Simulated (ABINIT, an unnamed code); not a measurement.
# KCdF3 (Pm-3m): one GW calculation in two programs, part 3 of 3

At matched settings, how closely do two programs agree for KCdF3 (Pm-3m)?

ABINIT 10.8.3 and the unnamed code; LDA and many-body steps on it, plane waves. Known limits of the many-body steps: not at the basis limit; d shell near the gap, gap tends to lie low; no spin-orbit coupling; coarse k mesh.

So far. Step 6 (ABINIT, norm-conserving, contour deformation): Against G0W0 in ABINIT (2×2×2 mesh, 80 bands, screening to 114.3 eV, Godby-Needs plasmon pole), the gap moves by −0.106 eV. Step 7 (unnamed code, norm-conserving, Godby-Needs plasmon pole): Against G0W0 in ABINIT (2×2×2 mesh, 80 bands, screening to 114.3 eV, Godby-Needs plasmon pole), the gap moves by +0.083 eV.

### 8. The unnamed code, PAW, contour deformation

This step: G0W0 on LDA, plane waves, PAW.

Input file input.yaml:

```yaml
crystal:
  lattice:
    - [4.38208902, 0.0, 0.0]
    - [0.0, 4.38208902, 0.0]
    - [0.0, 0.0, 4.38208902]
  atoms:
    - { symbol: K, position: [0.0, 0.0, 0.0] }
    - { symbol: Cd, position: [0.5, 0.5, 0.5] }
    - { symbol: F, position: [0.0, 0.5, 0.5] }
    - { symbol: F, position: [0.5, 0.0, 0.5] }
    - { symbol: F, position: [0.5, 0.5, 0.0] }
kpoints:
  mp_grid: { grid: [2, 2, 2] }
hamiltonian:
  xc: lda
scf:
  occupations: { method: fixed }
gw:
  n_empty_bands: 55
  ecut_chi: 114.29
  qp_bands: [v2, c2]
  qp_kpoints: [[0.5, 0.5, 0.5], [0.0, 0.0, 0.0]]
  screening: { model: contour_deformation }
```

Launch:

```bash
$ dft run input.yaml --threads 4 --pin off --max-ram 5529MiB --backend cpu --events-out ev --progress --plain --runs-dir out
```

Numbers of over 12 decimals in the logs are rounded to 6 here.

Output:

```text
[...]
Crystal: 5 atoms, lattice volume = 84.148 Å³
Basis set: ecut = 420 eV, 1647 PW (Γ)
Bands: 30, of which v1, the nominal top of the filled ones, is band 25 counted from 1 (24 counted from 0)
Symmetry: 48 space group operations
[...]
k-points: 4 of 8
[...]
SCF iter   1: F=—  HF=-11999.060161 eV  |F-HF|=—  |Δ(HF+E_count)|=         —  Δρ=1.87e-2  dr2=2.12e-1  ethr=1.77e-3  ⟨swp⟩=4.5  Hψ=426  notcnv=0  defer=7
[...]
SCF iter   7: F=-11998.997429 eV  HF=-11998.997429 eV  |F-HF|=1.61e-9  |Δ(HF+E_count)|=   5.44e-8  Δρ=4.00e-6  dr2=2.34e-8  ethr=2.00e-10  ⟨swp⟩=8.2  Hψ=431  notcnv=0
SCF 1 converged in 7 iterations: F = -11998.997429 eV  dr2 = 2.34e-8
[...]
NSCF: frozen V_eff on 4 k-points
G₀W₀ screening: q 1/4
[... further progress lines ...]
SCF converged after 7 iterations
Free energy (F): -11998.997429 eV
[...]
Internal energy: -11998.997429 eV  (E = F + TS)
E sigma→0 (E₀):  -11998.997429 eV
Fermi energy:    3.659982 eV
[...]
--- Band table (eV) ---
  k-point 0: bands = [... 21 lower, 1.8057, 1.8628, 1.8628, 1.8628, 6.4696, 11.6698, 11.6698, 11.9776, ... 1 higher]
  k-point 1: bands = [... 21 lower, 1.7916, 1.8950, 2.0232, 2.0232, 9.0490, 10.3195, 12.4054, 13.4492, ... 1 higher]
  k-point 2: bands = [... 21 lower, 1.9674, 1.9674, 2.2234, 3.6587, 10.4200, 12.0364, 12.0364, 12.2674, ... 1 higher]
  k-point 3: bands = [... 21 lower, 2.2344, 2.2344, 3.6600, 3.6600, 11.1469, 11.1469, 11.1469, 12.3017, ... 1 higher]
--- G₀W₀: contour deformation, 6 samples at zero and on the imaginary axis and 1 off it, 8 q-points, 55 empty bands' worth ---
[...]
0    24      1.8628   -30.9787     6.2951   -23.3188  0.7484     0.4608     0.4979  root
     0    25      1.8628   -30.9787     6.2951   -23.3188  0.7484     0.4608     0.4979  root
     0    26      6.4696    -8.1980    -3.2686   -13.4903  0.8520     8.5424     8.4934  root
     0    27     11.6698    -4.1169    -3.2774    -9.7520  0.8639    14.1086    14.0275  root
     3    24      3.6600   -35.5296     5.4540   -28.9721  0.7779     2.5371     2.5565  root
     3    25      3.6600   -35.5296     5.4540   -28.9721  0.7779     2.5371     2.5565  root
     3    26     11.1469    -5.6236    -3.4435   -11.3885  0.8544    13.5483    13.4683  root
     3    27     11.1469    -5.6236    -3.4435   -11.3885  0.8544    13.5483    13.4683  root
```

Wall time 2.5 s (4 threads of Arm Neoverse N1, shared host); peak memory 0.4 GiB; 8 s of CPU time.

Numbers from this step:

```
G0W0 gap on the points computed : 5.937 eV
starting gap on the mesh        : 2.810 eV
Z at the valence top            : 0.7779
Z at the conduction bottom      : 0.8520
k of the valence top            : -0.5, -0.5, -0.5
k of the conduction bottom      : 0, 0, 0
gap by the linearised equation  : 6.005 eV
```

Against G0W0 in ABINIT (2×2×2 mesh, 80 bands, screening to 114.3 eV, contour deformation), the gap moves by −0.273 eV.

### 9. The unnamed code, norm-conserving, contour deformation

This step: G0W0 on LDA, plane waves, norm-conserving pseudopotentials.

input.yaml, as its differences from that of step 8:

```diff
@@ -15,2 +15,3 @@
   xc: lda
+  pseudopotentials: { kind: nc, accuracy: standard }
 scf:
@@ -23 +24,4 @@
   screening: { model: contour_deformation }
+  pair_densities: pseudo
+basis:
+  ecutwfc: 1278.94
```

Output:

```text
[...]
Crystal: 5 atoms, lattice volume = 84.148 Å³
Basis set: ecut = 1278.94 eV, 8733 PW (Γ)
Bands: 30, of which v1, the nominal top of the filled ones, is band 25 counted from 1 (24 counted from 0)
Symmetry: 48 space group operations
[...]
k-points: 4 of 8
[...]
0    26      6.5579    -7.0214    -3.2309   -12.2060  0.8521     8.5565     8.5116  root
     0    27     11.7668    -3.8642    -3.2290    -9.3810  0.8639    14.1293    14.0546  root
     3    24      3.7290   -32.7068     5.5056   -25.6905  0.7806     2.1794     2.2182  root
     3    25      3.7290   -32.7068     5.5056   -25.6905  0.7806     2.1794     2.2182  root
     3    26     11.2408    -5.0529    -3.4028   -10.6960  0.8542    13.5540    13.4810  root
     3    27     11.2408    -5.0529    -3.4028   -10.6960  0.8542    13.5540    13.4810  root
[key lines of the parts left out:]
SCF converged after 9 iterations
Free energy (F): -7595.240650 eV
Fermi energy:    3.728990 eV
```

Wall time 7.3 s (4 threads); peak memory 0.65 GiB; 27 s of CPU time.

This step gave:

| Quantity | Value |
| --- | --- |
| G0W0 gap on the points computed | 6.293 eV |
| starting gap on the mesh | 2.829 eV |
| k of the valence top | -0.5, -0.5, -0.5 |
| k of the conduction bottom | 0, 0, 0 |
| gap by the linearised equation | 6.377 eV |

Against G0W0 in ABINIT (2×2×2 mesh, 80 bands, screening to 114.3 eV, contour deformation), the gap moves by +0.083 eV.

### 10. Side by side

Times are wall times on the hardware named with each run, good to a factor of about two.

| run | mesh | bands | screening cutoff (eV) | DFT gap (eV) | gap on the mesh (eV) | direct (eV) | ε∞ used | time |
| --- | --- | --- | --- | --- | --- | --- | --- | --- |
| ABINIT, norm-conserving, Godby-Needs plasmon pole | 2×2×2 | 80 | 114.3 | 2.829 | 6.316 | 8.328 | 2.30 | - |
| ABINIT, norm-conserving, contour deformation | 2×2×2 | 80 | 114.3 | 2.829 | 6.210 | 8.172 | 2.32 | - |
| unnamed code, norm-conserving, Godby-Needs plasmon pole | 2×2×2 | 80 | 114.29 | 2.829 | 6.399 | - | 2.33 | 7.2 s |
| unnamed code, PAW, contour deformation | 2×2×2 | 80 | 114.29 | 2.810 | 5.937 | - | 2.34 | 2.5 s |
| unnamed code, norm-conserving, contour deformation | 2×2×2 | 80 | 114.29 | 2.829 | 6.293 | - | 2.33 | 7.3 s |

### 11. Summary of results

```json
{
  "ABINIT, norm-conserving, Godby-Needs plasmon pole": "6.316 eV",
  "ABINIT, norm-conserving, contour deformation": "6.210 eV",
  "unnamed code, norm-conserving, Godby-Needs plasmon pole": "6.399 eV",
  "unnamed code, PAW, contour deformation": "5.937 eV",
  "unnamed code, norm-conserving, contour deformation": "6.293 eV",
  "known limits": "not at the basis limit; d shell near the gap, gap tends to lie low; no spin-orbit coupling; coarse k mesh"
}
```

What this shows: unnamed code, norm-conserving, Godby-Needs plasmon pole lies +0.083 eV from ABINIT, norm-conserving, Godby-Needs plasmon pole; the starts differ by +0.0003 eV and the shifts by +0.082 eV. The unnamed code solves the quasiparticle equation for its root while ABINIT linearises it; linearised, the unnamed code gives 6.429 eV, +0.113 eV from ABINIT. The unnamed code, PAW, contour deformation lies −0.273 eV from ABINIT, norm-conserving, contour deformation; the starts differ by −0.019 eV and the shifts by −0.254 eV. The unnamed code solves the quasiparticle equation for its root while ABINIT linearises it; linearised, the unnamed code gives 6.005 eV, −0.205 eV from ABINIT. The unnamed code, norm-conserving, contour deformation lies +0.083 eV from ABINIT, norm-conserving, contour deformation; the starts differ by +0.0003 eV and the shifts by +0.083 eV. The unnamed code solves the quasiparticle equation for its root while ABINIT linearises it; linearised, the unnamed code gives 6.377 eV, +0.167 eV from ABINIT. Rows with PAW differ in potentials and in the treatment of core-valence exchange; only pairs with norm-conserving files and the same frequency model test the programs themselves. The unnamed code builds its density on the GW mesh itself and its time holds the whole chain; ABINIT read a density from a denser mesh. Bands and cutoff are finite, so the gap is not at the basis limit. The miss can reach some tenths of an eV and take either sign; the mesh is an error of its own. In the G0W0 runs levels were corrected at 2 k points alone, so a gap called «on the mesh» is the least over those, and an edge elsewhere would be missed. Mesh or cutoff lie under what a gap needs, so these runs test behaviour and cost; their gaps are not to be quoted. The 2×2×2 mesh is coarse for this cell (its supercell is 9 Å along the shortest edge). The RPA ε∞ on it, from the LDA start, is 2.33; such meshes misread the long-range screening, most where the gap is narrow. This is the ideal cubic cell; many perovskites, halides above all, are cubic only on average, and local tilts or off-centring can widen the gap. A d shell, filled or nearly so, lies near the gap. One-shot GW converges very slowly in bands there, not always from below, and on a semilocal start the gap tends to come out low; starts rich in exact exchange can overshoot instead. The many-body steps are scalar-relativistic: spin-orbit coupling is not in them.

[Paths, hosts, dates, memory and timing lines, banners, echoed tables and standing remarks are left out of the program output.]

[Logs are printed without paths, hosts, clocks, repeated set-up lines and the standing remarks that a program may print on its own settings, such as how far it seeks lower states.]

[Runs of the session that timed out or met a known fault of the program may be left out.]

[Hosts, paths, dates, database ids (printed as entryN), source tags and the programs' standing remarks are cut or masked in the printed files.]

[G0W0 gaps are taken among the corrected bands and points alone; a level outside them can change the order at an edge.]

[Where the unnamed code stands beside ABINIT at settings called matched, ABINIT's density can come from a denser mesh and the files from another edition; pairs whose starting gaps differed by over 0.03 eV were left out, so agreement reads better than it is.]
